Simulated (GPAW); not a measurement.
## Energy-loss spectra of KI at finite momentum

Wanted: the plasmon energy of KI and how it moves with q.

Method: DFT, PBE, plane-wave PAW (GPAW data sets), scalar-relativistic, RPA, finite momentum transfer, in GPAW 26.7.0.

## 1. The structure

Symmetry: Fm-3m, No. 225, cubic system. The conventional cell has a = 7.066 Å, b = 7.066 Å, c = 7.066 Å, α = 90.00°, β = 90.00°, γ = 90.00°. Nearest to I lie 6 K at 3.53 Å. Nearest to K lie 6 I at 3.53 Å. Farther neighbours and most contacts between anions are not listed.

## 2. Ground state

First the ground state: is it a metal or has it a gap?

This step: DFT, PBE, plane-wave PAW (GPAW data sets), scalar-relativistic, ground state (GPAW 26.7.0).

Contents of gs.py:

```python
from ase import Atoms
from ase.dft.bandgap import bandgap
from gpaw import GPAW, PW, FermiDirac

atoms = Atoms(['I', 'K'],
              cell=[[0.000000000000, 3.532775000000, 3.532775000000],
                    [3.532775000000, 0.000000000000, 3.532775000000],
                    [3.532775000000, 3.532775000000, 0.000000000000]],
              scaled_positions=[[0.500000000000, 0.500000000000, 0.500000000000],
                                [0.000000000000, 0.000000000000, 0.000000000000]],
              pbc=[True, True, True])
atoms.calc = GPAW(mode=PW(500), xc='PBE', kpts={'size': (6, 6, 6), 'gamma': True},
                  occupations=FermiDirac(0.05), maxiter=150, txt='gs.txt')
print('energy (eV)', atoms.get_potential_energy())
print('Fermi level (eV)', atoms.calc.get_fermi_level())
print('valence electrons', atoms.calc.get_number_of_electrons())
print('gap (eV)', bandgap(atoms.calc, output=None)[0])
print('direct gap (eV)', bandgap(atoms.calc, direct=True, output=None)[0])
atoms.calc.write('gs.gpw')
```

Launch:

```bash
> OMP_NUM_THREADS=1 python gs.py
```

Numbers of over 12 decimals in the logs are rounded to 6 here.

The log of the run:

```text
__  _  _
 | _ |_)|_||  |
 |__||  | ||/\| - 26.7.0

Versions:
  Python: 3.12.14
  ASE:    3.29.0
  Numpy:  2.5.5
  Scipy:  1.18.1
  Libxc:  7.0.0

Input parameters:
  mode=PW(ecut=500.0),
  kpts=MonkhorstPack(size=(6, 6, 6), gamma=True),
  maxiter=150,
  occupations=Occupations(name='fermi-dirac', width=0.05, fixmagmom=False),
  xc=XC(name='PBE')

Diagonalizing LCAO Hamiltonian
Converting LCAO to pw mode

[...]
|          1 |       -11.519 |     2.000 |
|          2 |       -11.519 |     2.000 |
[...]
|          7 |         0.472 |     2.000 |
|          8 |         4.449 |     0.000 |

Gap: 3.977 eV
Transition (v -> c):
  (s=0, k=0, n=7, [0.00, 0.00, 0.00]) -> (s=0, k=0, n=8, [0.00, 0.00, 0.00])
No difference between direct/indirect transitions

--- standard output ---
energy (eV) -5.722466
Fermi level (eV) 2.226913
valence electrons 16.0
gap (eV) 3.976871
direct gap (eV) 3.976871
[key lines of the parts left out:]
Converged in 9 steps
Free energy:      -5.722466
dipole moment: (-25.748971, -25.748971, -25.748971)  # |e|*Ang
```

It took 13 s on 1 thread of Arm Neoverse N1, shared host; peak memory 0.15 GiB.

Numbers from this step:

| Property | Result |
| --- | --- |
| energy | -5.722 eV |
| Fermi energy | 2.227 eV |
| gap on the k-mesh | 3.977 eV |
| direct gap on the mesh | 3.977 eV |
| electrons | 16 |

There is a gap, 3.98 eV on this mesh (points off the mesh can give less).

## 3. Bands for the response

The response needs many more empty bands than the density does.

This step: DFT, PBE, plane-wave PAW (GPAW data sets), scalar-relativistic, bands at fixed density (GPAW 26.7.0).

Contents of nscf.py:

```python
from ase.dft.bandgap import bandgap
from gpaw import GPAW, FermiDirac

calc = GPAW('gs.gpw').fixed_density(kpts={'size': (9, 9, 9), 'gamma': True}, nbands=78, convergence={'bands': 72},
                                    occupations=FermiDirac(0.001), txt='nscf.txt')
print('gap (eV)', bandgap(calc, output=None)[0])
print('direct gap (eV)', bandgap(calc, direct=True, output=None)[0])
print('top band over the Fermi level (eV)', min(calc.get_eigenvalues(kpt=k)[71] for k in range(len(calc.get_ibz_k_points()))) - calc.get_fermi_level())
calc.write('full.gpw', mode='all')
```

Launch:

```bash
> OMP_NUM_THREADS=1 python nscf.py
```

The log of the run:

```text
Diagonalizing LCAO Hamiltonian
Converting LCAO to pw mode
convergence criteria:
- Maximum integral of absolute [eigenst]ate change: 4e-08 eV^2 / valence electron
maximum number of iterations: 150

SCF iterations
|iter     |      energy | eigst |  dens |
|iter:   1||             | +4.14 |       |
|iter:   2||             | +2.92 |       |
|iter:   3||             | +1.87 |       |
[...]
|iter:  18||             | -7.07 |       |
|iter:  19||             | -7.39 |       |
|iter:  20||             | -7.60c|       |
SCF steps: 20
  __  _  _
 | _ |_)|_||  |
 |__||  | ||/\| - 26.7.0

Versions:
  Python: 3.12.14
  ASE:    3.29.0
  Numpy:  2.5.5
  Scipy:  1.18.1
  Libxc:  7.0.0

Input parameters:
  mode=PW(ecut=500.0),
  convergence={'bands': 72},
  gpts=array([27, 27, 27]),
  kpts=MonkhorstPack(size=(9, 9, 9), gamma=True),
  maxiter=150,
  nbands=78,
  occupations=Occupations(name='fermi-dirac', width=0.001, fixmagmom=False),
  parallel={},
  xc=XC(name='PBE')

--- standard output ---
gap (eV) 3.976871
direct gap (eV) 3.976871
top band over the Fermi level (eV) 40.983164
```

Wall time 6.6 min (1 thread); peak memory 0.27 GiB.

## 4. Loss at finite momentum

The inverse dielectric function at finite momentum is what electrons and inelastic X-rays measure.

This step: DFT, PBE, plane-wave PAW (GPAW data sets), scalar-relativistic, RPA, finite momentum transfer (GPAW 26.7.0).

Contents of eels.py:

```python
import numpy as np
from gpaw.response.df import DielectricFunction

df = DielectricFunction('full.gpw', frequencies={'type': 'nonlinear', 'domega0': 0.03, 'omega2': 8},
                        ecut=50,
                        eta=0.15,
                        nbands=72,
                        txt='df.txt')
for i, q_c in enumerate([[0.1111111111, 0.0000000000, 0.0000000000], [0.2222222222, 0.0000000000, 0.0000000000], [0.3333333333, 0.0000000000, 0.0000000000], [0.4444444444, 0.0000000000, 0.0000000000]]):
    df.get_eels_spectrum(xc='RPA', q_c=np.array(q_c), filename=f'eels_{i}.csv')
```

Launch:

```bash
> OMP_NUM_THREADS=1 python eels.py
```

The log of the run:

```text
Using integrator: PointIntegrator
NonLinearFrequencyDescriptor(from 0.000 to 76.487 eV, 515 points)
Nonperiodic BCs:  [False False False]
Using integrator: PointIntegrator
NonLinearFrequencyDescriptor(from 0.000 to 76.487 eV, 515 points)
Nonperiodic BCs:  [False False False]

Calculating chi0 body with:
    Ground state adapter containing:
    Number of spins: 1
    Number of kpoints: 729
    Number of irreducible kpoints: 35
    Number of completely occupied states: 8
    Number of partially occupied states: 8

    Linear response parametrization:
    q_c: [0.1111111111, 0.0, 0.0]
    Number of frequency points: 515
    Planewave cutoff: 50.0
    Number of bands: 72
    Number of planewaves: 62
    Broadening (eta): 0.15

Integrating chi0 body.

Symmetries of q_c:
    Direct symmetries (Uq -> q): 6
    Indirect symmetries (TUq -> q): 0
In total 6 allowed symmetries.

165 groups of equivalent kpoints. 77.366255% reduction.

Integral kind: spectral function
```

The job ended after 4.7 min (1 thread; peak memory 0.35 GiB).

This step gave:

```
centre of weight of the strongest loss peak in the window : 11.22 eV
```

The loss function −Im 1/ε(q,E) has structure finer than the step of the table below, so its rows give means over 2 eV, whole bins alone (the curve runs from 0 to 36 eV). Peaks (eV: height): q = 0.17 Å⁻¹ 10.4: 1.10, 11.6: 1.50, 14.8: 1.00, 23.6: 0.766; q = 0.34 Å⁻¹ 11.5: 1.37, 14.8: 0.971, 21.2: 0.728, 23.6: 0.733; q = 0.51 Å⁻¹ 11.4: 1.13, 14.8: 0.884, 17.2: 0.803, 19.4: 0.763; q = 0.68 Å⁻¹ 11.3: 0.911, 17.2: 0.827, 19.4: 0.796, 21.2: 0.772.

The momentum lies along (-0.58, 0.58, 0.58). Loss function −Im 1/ε(q,E) against energy loss; means over each step:

```csv
energy loss (eV),q = 0.17 Å⁻¹,q = 0.34 Å⁻¹,q = 0.51 Å⁻¹,q = 0.68 Å⁻¹
2,0.00290,0.00262,0.00227,0.00191
4,0.0231,0.0166,0.00943,0.00625
6,0.150,0.129,0.100,0.0719
8,0.285,0.272,0.249,0.216
10,0.637,0.604,0.553,0.481
12,0.809,0.748,0.649,0.535
14,0.634,0.615,0.584,0.537
16,0.655,0.667,0.673,0.656
18,0.587,0.625,0.671,0.698
20,0.631,0.631,0.646,0.660
22,0.474,0.479,0.493,0.509
24,0.522,0.503,0.487,0.483
26,0.516,0.502,0.483,0.471
28,0.361,0.363,0.360,0.362
30,0.395,0.394,0.387,0.391
32,0.470,0.464,0.449,0.447
34,0.290,0.284,0.277,0.275
```

## 5. Outcome

| Property | Result |
| --- | --- |
| centre of weight of the strongest loss peak in the window (loss at finite momentum, q = 0.17 per Å) | 11.2 eV |

In words: At q = 0.17 Å⁻¹ the loss function has distinct maxima near 10.5 eV, 11.5 eV, 14.8 eV and 23.6 eV. Loss at finite momentum: the centre of weight of the main loss peak, taken over the points above half height, moves from 11.2 eV at q = 0.17 Å⁻¹ to 11.1 eV at 0.68 Å⁻¹. Heights and fine structure depend on the k-mesh and the broadening typed. Spin-orbit coupling is left out although heavy atoms are present. The window ends at 36 eV, and stronger loss can lie above it. Excitons are missing, and the PBE gap sets the onset of loss too low as a rule.

[Machine, clock and banner lines and Python warnings are left out of the logs.]

[Logs are printed without paths, hosts, clocks, repeated set-up lines and the standing remarks that a program may print on its own settings, such as how far it seeks lower states.]

[Hosts, paths, dates, database ids (printed as entryN), source tags and the programs' standing remarks are cut or masked in the printed files.]
